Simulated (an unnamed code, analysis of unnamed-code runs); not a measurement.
# Charge state +1 of V_P in BP (F-43m), part 2 of 2

Wanted: the geometry of V_P at charge +1 in BP (F-43m), and the states that it brings. We take a cell of 64 host atoms with 1 P taken out.

unnamed code; plane-wave PAW DFT, r2SCAN; relaxation and single points of a defect supercell at fixed charge in a uniform background.

So far: Starting point; Geometry, r2SCAN.

### 3. Levels and charges at this geometry

Level of this step: plane-wave PAW DFT, r2SCAN; single point of a charged defect supercell on the structure relaxed with r2SCAN (unnamed code).

Defect states can disperse in a cell of this size, so the energy is taken again at a 2×2×2 shifted mesh, on the relaxed structure. This run also reports how far each state near the gap is spread.

The sampling is now a 2×2×2 shifted mesh.

Contents of qp1.point/input.yaml:

```yaml
crystal:
  checkpoint: "../qp1.relax_smeared.run"
  host: checkpoint
total_charge: 1
basis:
  ecutwfc: 500
  xc_grid: 2
hamiltonian:
  xc: r2scan
kpoints:
  mp_grid: { grid: [2, 2, 2], shift: [0.5, 0.5, 0.5] }
scf:
  occupations: { method: fermi_dirac, width: 0.01 }
  max_iter: 60
output:
  forces: true
  eigenvalues: true
  charged_corrections:
    epsilon: 9.3
    static_epsilon: 9.45
    defect_position: [0.375, 0.375, 0.375]
  eigenstates: { localisation: true }
  populations: true
  band_densities: [{ bands: [v1, v1] }, { bands: [c1, c1] }]
  write_density: true
  write_potential: true
  volumetric_format: npy
checkpoint:
  read: "../qp1.relax_smeared.run"
  write: "../qp1.point.run"
  compress: false
  write_wavefunctions: false
  write_every: 100000
```

On the command line:

```bash
dft run input.yaml --threads 4 --pin off --max-ram 7536MiB --backend cpu --events-out ev --progress --plain --runs-dir out
```

Numbers of over 12 decimals in the logs are rounded to 6 here.

What it wrote:

```text
[...]
Warning: the atoms were moved onto the symmetric positions of the space group found under crystal.symmetry.tolerance 1.0e-5 (fractional; [...]
Warning: at least one further symmetry operation maps every atom of the structure, as the run holds it, onto an atom to within 1.40e-5 (fractional), and is not used: to satisfy it, and what else the atoms miss by up to 2.00e-5, twice [...]
Warning: checkpoint.read: the run can stay near the saved state's solution: 33 site(s) moved relative to the saved geometry (max |Δs| = 2.091e-6 fractional); [...]
crystal.checkpoint: the structure is that of <dir>, a `relax` run, at its step 5: its result, under r2scan at a charge of 1 e; 63 atoms read, 0 with a starting moment; crystal.structure_sha256 for this input is
[...]
Crystal: 63 atoms, lattice volume = 746.836 Å³
Basis set: ecut = 500 eV, 18949 PW (Γ), exchange–correlation on 144×144×144 points (8 copies of the dense FFT grid, shifted against one another)
Bands: 188, of which v1, the nominal top of the filled ones, is band 125 counted from 1 (124 counted from 0)
Symmetry: 2 space group operations
[...]
k-points: 3 of 8 (time reversal used)
[...]
SCF iter   7: F=-28578.635759 eV  HF=-28578.635759 eV  |F-HF|=1.19e-8  |Δ(HF+E_count)|=   9.20e-8  Δρ=1.20e-6  dr2=1.77e-8  dr2_τ=3.62e-10  ethr=4.00e-11  ⟨swp⟩=14.0  Hψ=4019  notcnv=0
SCF 1 converged in 7 iterations: F = -28578.635759 eV  dr2 = 1.77e-8
[...]
SCF converged after 7 iterations
Free energy (F): -28578.635759 eV
[...]
Internal energy: -28578.635759 eV  (E = F + TS)
E sigma→0 (E₀):  -28578.635759 eV
Fermi energy:    9.203129 eV
[...]
--- Forces (eV/Å), atoms counted from 1 ---
  atom   1  B     -0.01717526    -0.01717526     0.01723937
  atom   2  B     -0.02583914     0.00012202     0.00000437
  [... 2 atoms left out ...]
  atom   5  P     -0.07410222     0.04057802     0.07386389
  atom   6  P     -0.07397838    -0.07397838    -0.04095767
  atom   7  P      0.04057802    -0.07410222     0.07386389
  [... 3 atoms left out ...]
  atom  11  B      0.16376199    -0.16377662    -0.16387914
  [... 6 atoms left out ...]
  atom  18  B      0.16370239     0.16370239     0.16401782
  [... 3 atoms left out ...]
  atom  22  P     -0.04115730    -0.07380191    -0.07427195
  [... 10 atoms left out ...]
  atom  33  B     -0.16377662     0.16376199    -0.16387914
  [... 2 atoms left out ...]
  atom  36  P      0.07403528    -0.04047024     0.07381265
  atom  37  P      0.07400353    -0.07421387     0.04121119
  [... 18 atoms left out ...]
  atom  56  B     -0.16453919    -0.16453919     0.16356474
  [... 7 atoms left out ...]
  max |Σ_I F_I| component: 8.34e-4 eV/Å
--- Charged-cell corrections in eV (Makov–Payne, q = +1.000 e, ε = 9.300 of the electrons, 9.450 with the ions) ---
[...]
E_corr1          = +0.242104  (monopole, q²α_M/2εL)
  F Makov-Payne    = n/a  (the rows are of the electrons' constant alone; dft place-levels tells what screens the charge)
[...]
--- Band table (eV) ---
[...]
[... further k-points left out ...]
--- Löwdin populations: 63 sites ---
  site symbol       q [e]
     0      B      3.6684
     1      B      3.6798
  [... 2 atoms left out ...]
     4      P      4.2160
     5      P      4.2160
     6      P      4.2160
  [... 3 atoms left out ...]
    10      B      3.5147
  [... 6 atoms left out ...]
    17      B      3.5147
  [... 3 atoms left out ...]
    21      P      4.2160
  [... 10 atoms left out ...]
    32      B      3.5147
  [... 2 atoms left out ...]
    35      P      4.2160
    36      P      4.2160
  [... 18 atoms left out ...]
    55      B      3.5146
  [... 7 atoms left out ...]
  spilling = 0.008661 (of n_electrons = 250.000000)
--- Band densities, each state counted as filled ---
  window                                       electrons  max residual (eV)  cut levels
  bands: [v1, v1]                               2.000000             1.1e-9           0
  bands: [c1, c1]                               2.000000             2.7e-4           0
```

Wall time 41 s (4 threads of Arm Neoverse V2, shared host); peak memory 2.8 GiB.

Under r2SCAN at a 2×2×2 shifted mesh the largest force component on this structure is 0.16 eV/Å, so it isn't at rest in these settings.

From eigenstates.tsv, first k-point; energies on the run's zero. The participation number counts the atoms that a state is spread over, of 63; bands count from 0.

| spin | band | energy (eV) | occupation | participation | largest share on | share |
| --- | --- | --- | --- | --- | --- | --- |
| both | 119 | 7.543 | 2.00 | 43.6 | P63 | 0.06 |
| both | 120 | 7.543 | 2.00 | 43.6 | P63 | 0.06 |
| both | 121 | 7.707 | 2.00 | 53.9 | B9 | 0.03 |
| both | 122 | 8.276 | 2.00 | 57.5 | B57 | 0.03 |
| both | 123 | 8.276 | 2.00 | 57.5 | B3 | 0.03 |
| both | 124 | 8.520 | 2.00 | 13.6 | B11 | 0.14 |
| both | 125 | 9.886 | 0.00 | 5.6 | B56 | 0.40 |
| both | 126 | 10.405 | 0.00 | 7.8 | B11 | 0.25 |
| both | 127 | 10.405 | 0.00 | 7.8 | B18 | 0.32 |
| both | 128 | 10.956 | 0.00 | 60.0 | P60 | 0.02 |
| both | 129 | 10.956 | 0.00 | 60.0 | P61 | 0.02 |

Under r2SCAN at the first k-point of a 2×2×2 shifted mesh, the highest filled state is spread over 14 of 63 atoms, and the lowest empty one, 1.37 eV above it, is spread over 6 of 63 atoms.

Löwdin populations of the atoms near the centre, and their excess over far atoms of the same element, which can also hold differences between inequivalent host sites (the log counts sites from 0):

| atom | distance from the centre (Å) | electrons | excess |
| --- | --- | --- | --- |
| B33 | 2.17 | 3.515 | -0.146 |
| B18 | 2.18 | 3.515 | -0.146 |
| B11 | 2.18 | 3.515 | -0.146 |
| B56 | 2.18 | 3.515 | -0.146 |
| P7 | 3.19 | 4.216 | -0.020 |
| P6 | 3.19 | 4.216 | -0.020 |
| P37 | 3.19 | 4.216 | -0.020 |
| P5 | 3.19 | 4.216 | -0.020 |

Smooth density of the highest filled band in the ac plane at fractional y = 0.375, through the centre, with atoms of P within 0.45 Å of it.

Ten steps, logarithmic in the rise over the least value, from '0' (0.00 × 1e-2 Å⁻³) to '9' (3.01 × 1e-2 Å⁻³), each cell a mean:
```
4554200000000013455455554
4322100000000012233566665
4211000000000001113564365
4221000000000001223565565
4443100000000012344456665
5665200000000024666545544
6776300000000025787533335
7886210000000114787532135
6762221123321122576531124
4422224555554322134321012
1122356777777532211100001
0111478999998752110000000
0002589999999863000000000
0013689999999874100000000
0014689999999875200000000
0014689999999874200000000
0003689999999864100000000
0002578999999863000000000
0112367888888642110000000
2222345666665432222210011
5642222344432222355421123
7874120011100123787531135
7886310000000125887532235
6775300000000025676544444
```
Columns run along a (9.1 Å), rows up along c (9.1 Å). Atoms in or near the plane, at fractional coordinates: P at (0.13, 0.13), P at (0.13, 0.62), P at (0.38, 0.88), P at (0.62, 0.13), P at (0.88, 0.38), P at (0.62, 0.62), P at (0.88, 0.88).

Smooth density of the lowest empty band in the ac plane at fractional y = 0.375, through the centre, with atoms of P within 0.45 Å of it.

Ten steps, logarithmic in the rise over the least value, from '_' (0.01 × 1e-2 Å⁻³) to '@' (1.95 × 1e-2 Å⁻³), each cell a mean:
```
####++--..::----::..::::--::..::++**##****++==++**
++++==::......::::..::::::..__::--==++++**++++**++
::--::::______..______..______..::--::==++==--++==
====--::____..............____..--======**++==**++
****++--....::::::..::::::::..::==********++++****
####**==..::--::::....::----..--++######**==--++##
%%%%##==::==--::..____::--==----**%%%%##**----++##
##%%##======::....::....::--==--**%%##**++----==**
++**++::----::--========--::--::==**++==--::::--==
..----::==******************++------::............
--====--**%%%%%%%%##%%%%@@%%##==--==--::..______..
----::==##@@@@@@%%%%%%@@@@@@%%++::------::____..--
::::..==##@@@@@@%%##%%@@@@@@%%++::..::--::....::--
....::++##%%%%%%##****%%%%%%##++--....::::....::::
____--++**##%%##++--++##%%%%##++--..__....____....
....::++##%%%%##**++**##%%%%##++--..__..::..__::::
::..::++##%%@@@@%%####%%@@@@%%++::..::::::....::::
----..==##@@@@@@%%%%%%@@@@@@%%++::::----::..__::--
--==----##%%@@@@%%%%%%@@@@@@##==::==--::..____..::
::--==--**##%%##########%%##**==--==::....______..
--==--::--====++++++++++++==--::::==----::::..::--
**##**--==--..::::----::..--==--**####**==--::==++
%%%%##==--==--..........::====--##%%%%##++----++##
%%%%##==..----::..__..::----::--**%%%%##**----++##
```
Columns run along a (9.1 Å), rows up along c (9.1 Å). Atoms in or near the plane, at fractional coordinates: P at (0.13, 0.13), P at (0.13, 0.62), P at (0.38, 0.88), P at (0.62, 0.13), P at (0.88, 0.38), P at (0.62, 0.62), P at (0.88, 0.88).

Electrostatic potential energy in the ac plane at fractional y = 0.375, through the centre, with atoms of P within 0.45 Å of it. With pseudopotentials it is smooth inside the atoms' cores, unlike the true potential.

Ten even steps from '_' (-59 eV) to '@' (13 eV), each cell a mean:
```
@@@@@@@@@@@@@@%%######%%@@@@@@@@@@@@@@@@%%####%%@@
@@@@@@@@@@@@@@##--..::**%%@@@@@@@@@@@@%%++::..==%%
@@@@@@@@@@@@@@**..____==%%@@@@@@@@@@@@%%--____::##
@@@@@@@@@@@@@@**::__..++%%@@@@@@@@@@@@%%==____--##
@@@@@@@@@@@@@@%%**==++##@@@@@@@@@@@@@@@@##++==**%%
@@@@@@@@@@@@@@@@%%%%%%@@@@@@@@@@@@@@@@@@@@%%%%@@@@
@@%%######%%@@@@@@@@@@@@@@@@%%####%%@@@@@@@@@@@@@@
@@##--::--##@@@@@@@@@@@@@@%%==::::++%%@@@@@@@@@@@@
%%++____..++@@@@@@@@@@@@@@##::____--%%@@@@@@@@@@@@
%%++..__..**@@@@@@@@@@@@@@##--____==%%@@@@@@@@@@@@
@@%%++==**%%@@@@@@@@@@@@@@%%**==++##@@@@@@@@@@@@@@
@@@@%%%%%%@@@@@@@@@@@@@@@@@@@@%%%%@@@@@@@@@@@@@@@@
@@@@@@@@@@@@@@@@@@@@@@@@@@@@@@@@@@@@@@@@%%####%%@@
@@@@@@@@@@@@@@@@@@@@@@@@@@@@@@@@@@@@@@%%++::..==%%
@@@@@@@@@@@@@@@@@@@@@@@@@@@@@@@@@@@@@@%%--____::##
@@@@@@@@@@@@@@@@@@@@@@@@@@@@@@@@@@@@@@%%==____--##
@@@@@@@@@@@@@@@@@@@@@@@@@@@@@@@@@@@@@@@@##++==**%%
@@@@@@@@@@@@@@@@@@@@@@@@@@@@@@@@@@@@@@@@@@%%%%%%@@
@@%%##**##%%@@@@@@@@@@@@@@@@%%####%%@@@@@@@@@@@@@@
@@**--..--##@@@@@@@@@@@@@@%%==::::++%%@@@@@@@@@@@@
%%++____..++@@@@@@@@@@@@@@##::____--%%@@@@@@@@@@@@
%%++..__::**@@@@@@@@@@@@@@##--____==%%@@@@@@@@@@@@
@@%%++==**%%@@@@@@@@@@@@@@%%**==++##@@@@@@@@@@@@@@
@@@@%%%%%%@@@@@@@@@@@@@@@@@@@@%%%%@@@@@@@@@@@@@@@@
```
Columns run along a (9.1 Å; values clipped at the 3rd and 97th percentile), rows up along c (9.1 Å). Atoms in or near the plane, at fractional coordinates: P at (0.13, 0.13), P at (0.13, 0.62), P at (0.38, 0.88), P at (0.62, 0.13), P at (0.88, 0.38), P at (0.62, 0.62), P at (0.88, 0.88).

### 4. A variation

A result that moves with a numerical setting isn't converged in it, so settings are changed against the first run's last step.

Contents of qp1.try0/input.yaml:

```yaml
crystal:
  lattice:
    - [9.07280782, 0.0, 0.0]
    - [0.0, 0.0, -9.07280782]
    - [0.0, 9.07280782, 0.0]
  atoms:
    - { symbol: B, position: [0.00011594, 0.00025982, 0.00039295] }
    - { symbol: B, position: [-0.00030355, 0.2504797, 0.2506153] }
[... 2 atom lines left out ...]
    - { symbol: P, position: [0.12594633, 0.12608526, 0.37346328] }
    - { symbol: P, position: [0.12594631, 0.37332625, 0.12622163] }
    - { symbol: P, position: [0.37318661, 0.12608784, 0.1262246] }
[... 3 atom lines left out ...]
    - { symbol: B, position: [0.23653697, 0.23667841, 0.51378099] }
[... 2 atom lines left out ...]
    - { symbol: P, position: [0.37685459, 0.12608658, 0.62437079] }
[... 3 atom lines left out ...]
    - { symbol: B, position: [0.23653553, 0.51364778, 0.23680938] }
[... 1 atom line left out ...]
    - { symbol: P, position: [0.12594645, 0.62423291, 0.37713285] }
[... 1 atom line left out ...]
    - { symbol: P, position: [0.37685515, 0.62423668, 0.1262203] }
[... 10 atom lines left out ...]
    - { symbol: B, position: [0.51350299, 0.23667706, 0.23681429] }
[... 2 atom lines left out ...]
    - { symbol: P, position: [0.62409386, 0.12608646, 0.37713018] }
    - { symbol: P, position: [0.62409213, 0.37700017, 0.1262289] }
[... 18 atom lines left out ...]
    - { symbol: B, position: [0.51352006, 0.51365054, 0.51379652] }
[... 6 atom lines left out ...]
    - { symbol: P, position: [0.87502021, 0.87516037, 0.87529828] }
  host:
    repeats: [2, 2, 2]
    atoms:
      - { symbol: B, position: [0.0, 0.0, 0.0] }
      - { symbol: B, position: [0.0, 0.5, 0.5] }
      # ... 6 more atoms of the perfect host
total_charge: 1
basis:
  ecutwfc: "600 eV"
  xc_grid: 2
hamiltonian:
  xc: r2scan
kpoints:
  mp_grid: { grid: [1, 1, 1] }
scf:
  occupations: { method: tetrahedron_uncorrected }
  max_iter: 60
output:
  forces: true
  eigenvalues: true
  charged_corrections:
    epsilon: 9.3
    static_epsilon: 9.45
    defect_position: [0.375, 0.375, 0.375]
```

What it wrote:

```text
[...]
Warning: scf.occupations.method: one k-point leaves the tetrahedra no width, so the bands are filled by fermi_dirac at 0.0002 eV. [...]
[...]
Crystal: 63 atoms, lattice volume = 746.836 Å³
Basis set: ecut = 600 eV, 24885 PW (Γ), exchange–correlation on 150×150×150 points (8 copies of the dense FFT grid, shifted against one another)
Bands: 188, of which v1, the nominal top of the filled ones, is band 125 counted from 1 (124 counted from 0)
Symmetry: 2 space group operations
[...]
k-points: 1
[...]
SCF iter   1: F=—  HF=-28572.609449 eV  |F-HF|=—  |Δ(HF+E_count)|=         —  Δρ=7.47e-3  dr2=9.28e-1  dr2_τ=4.25e0  ethr=1.77e-3  ⟨swp⟩=8.0  Hψ=912  notcnv=0  defer=19
[...]
SCF iter   3: F=—  HF=-28573.660678 eV  |F-HF|=—  |Δ(HF+E_count)|=   6.37e-3  Δρ=1.53e-3  dr2=1.09e-2  dr2_τ=4.02e-4  ethr=4.15e-5  ⟨swp⟩=3.0  Hψ=203  notcnv=0  defer=9
automatic band count: iteration 3 solves 145 bands in place of 188: the levels show a gap, and the empty bands left out lie too high to hold charge; the band table lists the bands solved (type scf.n_extra_bands for more)
SCF iter   4: F=—  HF=-28573.662178 eV  |F-HF|=—  |Δ(HF+E_count)|=   1.50e-3  Δρ=1.58e-4  dr2=1.81e-4  dr2_τ=2.06e-5  ethr=4.37e-6  ⟨swp⟩=2.0  Hψ=250  notcnv=0  defer=9
[...]
SCF iter   7: F=-28573.661736 eV  HF=-28573.661736 eV  |F-HF|=8.47e-8  |Δ(HF+E_count)|=   1.26e-6  Δρ=2.49e-6  dr2=7.81e-8  dr2_τ=1.76e-9  ethr=4.00e-11  ⟨swp⟩=14.0  Hψ=748  notcnv=0
SCF 1 converged in 7 iterations: F = -28573.661736 eV  dr2 = 7.81e-8
[...]
SCF converged after 7 iterations
Free energy (F): -28573.661736 eV
[...]
Internal energy: -28573.661736 eV  (E = F + TS)
E sigma→0 (E₀):  -28573.661736 eV
Fermi energy:    9.541345 eV
[...]
--- Forces (eV/Å), atoms counted from 1 ---
  atom   1  B     -0.00004838    -0.00004838     0.00011341
  atom   2  B      0.00030158     0.00027785    -0.00015665
  [... 2 atoms left out ...]
  atom   5  P     -0.00033093    -0.00086122     0.00010023
  atom   6  P     -0.00020387    -0.00020387     0.00043679
  atom   7  P     -0.00086122    -0.00033093     0.00010023
  [... 3 atoms left out ...]
  atom  11  B     -0.00056580     0.00050450     0.00039825
  [... 6 atoms left out ...]
  atom  18  B     -0.00057052    -0.00057052    -0.00023511
  [... 3 atoms left out ...]
  atom  22  P      0.00029354    -0.00001793    -0.00050941
  [... 10 atoms left out ...]
  atom  33  B      0.00050450    -0.00056580     0.00039825
  [... 2 atoms left out ...]
  atom  36  P      0.00028028     0.00105408     0.00002968
  atom  37  P      0.00026006    -0.00042324    -0.00029631
  [... 18 atoms left out ...]
  atom  56  B     -0.00040393    -0.00040393    -0.00062689
  [... 7 atoms left out ...]
  max |Σ_I F_I| component: 1.10e-4 eV/Å
[...]
E_corr1          = +0.242104  (monopole, q²α_M/2εL)
[...]
--- Band table (eV) ---
[...]
```

It took 7.9 s on 4 threads; peak memory 1.2 GiB; 30 s of CPU time.

The run converged with other settings, drawn as a test and not checked for convergence; the results below rest on the first set.

What was changed: basis.ecutwfc = "600 eV" (was 500), scf.occupations.method = "cold" (was "fermi_dirac"), scf.occupations.width = 0.2 (was 0.01), scf.occupations.width = null (was 0.2) and scf.occupations.method = "tetrahedron_uncorrected" (was "cold").

Its energy stands 0.019 eV below that of the sound run.

From the caveats of place-levels on the r2SCAN run of this state at a 2×2×2 shifted mesh, each cut to its opening words:

- charge +1: it parts from the run at its places by a charge that spreads by about 1.9 Å along one vector (1.6 Å or more is wide), by its potential at epsilon 9.3, taken [...]

### 5. Outcome

```
charge                                                                 : +1
total moment                                                           : none, the run has no spin polarisation
energy gained in the first finished relaxation of this state as set up : 2.38 eV, from the randomly displaced start
largest displacement from the ideal sites                              : 0.21 Å
atoms nearest to the centre                                            : B 2.17, B 2.18, B 2.18, B 2.18, P 3.19, P 3.19, P 3.19, P 3.19, P 3.19, P 3.20, P 3.20, P 3.20, P 3.20, P 3.20 Å
highest filled state at the first k-point                              : spread over 14 of 63 atoms
lowest empty state at the first k-point                                : 1.37 eV above it, spread over 6 of 63 atoms
```

In words: At charge +1 the cell relaxes by 2.38 eV from its start (a figure that depends in part on that start) in its first finished relaxation; after the last one (r2SCAN) atoms stand up to 0.21 Å from the ideal sites; at the first k-point the highest filled state is spread over 14 of 63 atoms and the lowest empty one lies 1.37 eV above it. place-levels (r2SCAN) holds charge +1 at 0 μB, and puts (+2/+1) at -0.13 eV (with band filling) and (+1/0) at 0.71 eV above the valence top, with a gap of 1.41 eV. The energy fell by 2.378 eV from the randomly displaced start; against the sites as typed, B56 ends farthest off, by 0.21 Å, once the mean shift is taken out. Against a neutral run at the same places, place-levels reads the difference in charge as wide (1.85 Å where it is widest against the cell, wide from 1.57 Å); the carrier so read can be that of either run. Keep in mind: r2SCAN makes the gap too small and tends to spread out bound carriers; force components of up to 0.16 eV/Å remain in a run at the final settings.

[Logs are printed without paths, hosts, clocks, repeated set-up lines and the standing remarks that a program may print on its own settings, such as how far it seeks lower states.]

[Hosts, paths, dates, database ids (printed as entryN), source tags and the programs' standing remarks are cut or masked in the printed files.]

[A defect's name tells the site on which it was built; relaxed atoms can leave that site.]

[For some hosts the program warned that the k-mesh of the response run may be too coarse for force constants and the static dielectric constant; such warnings are not shown here.]
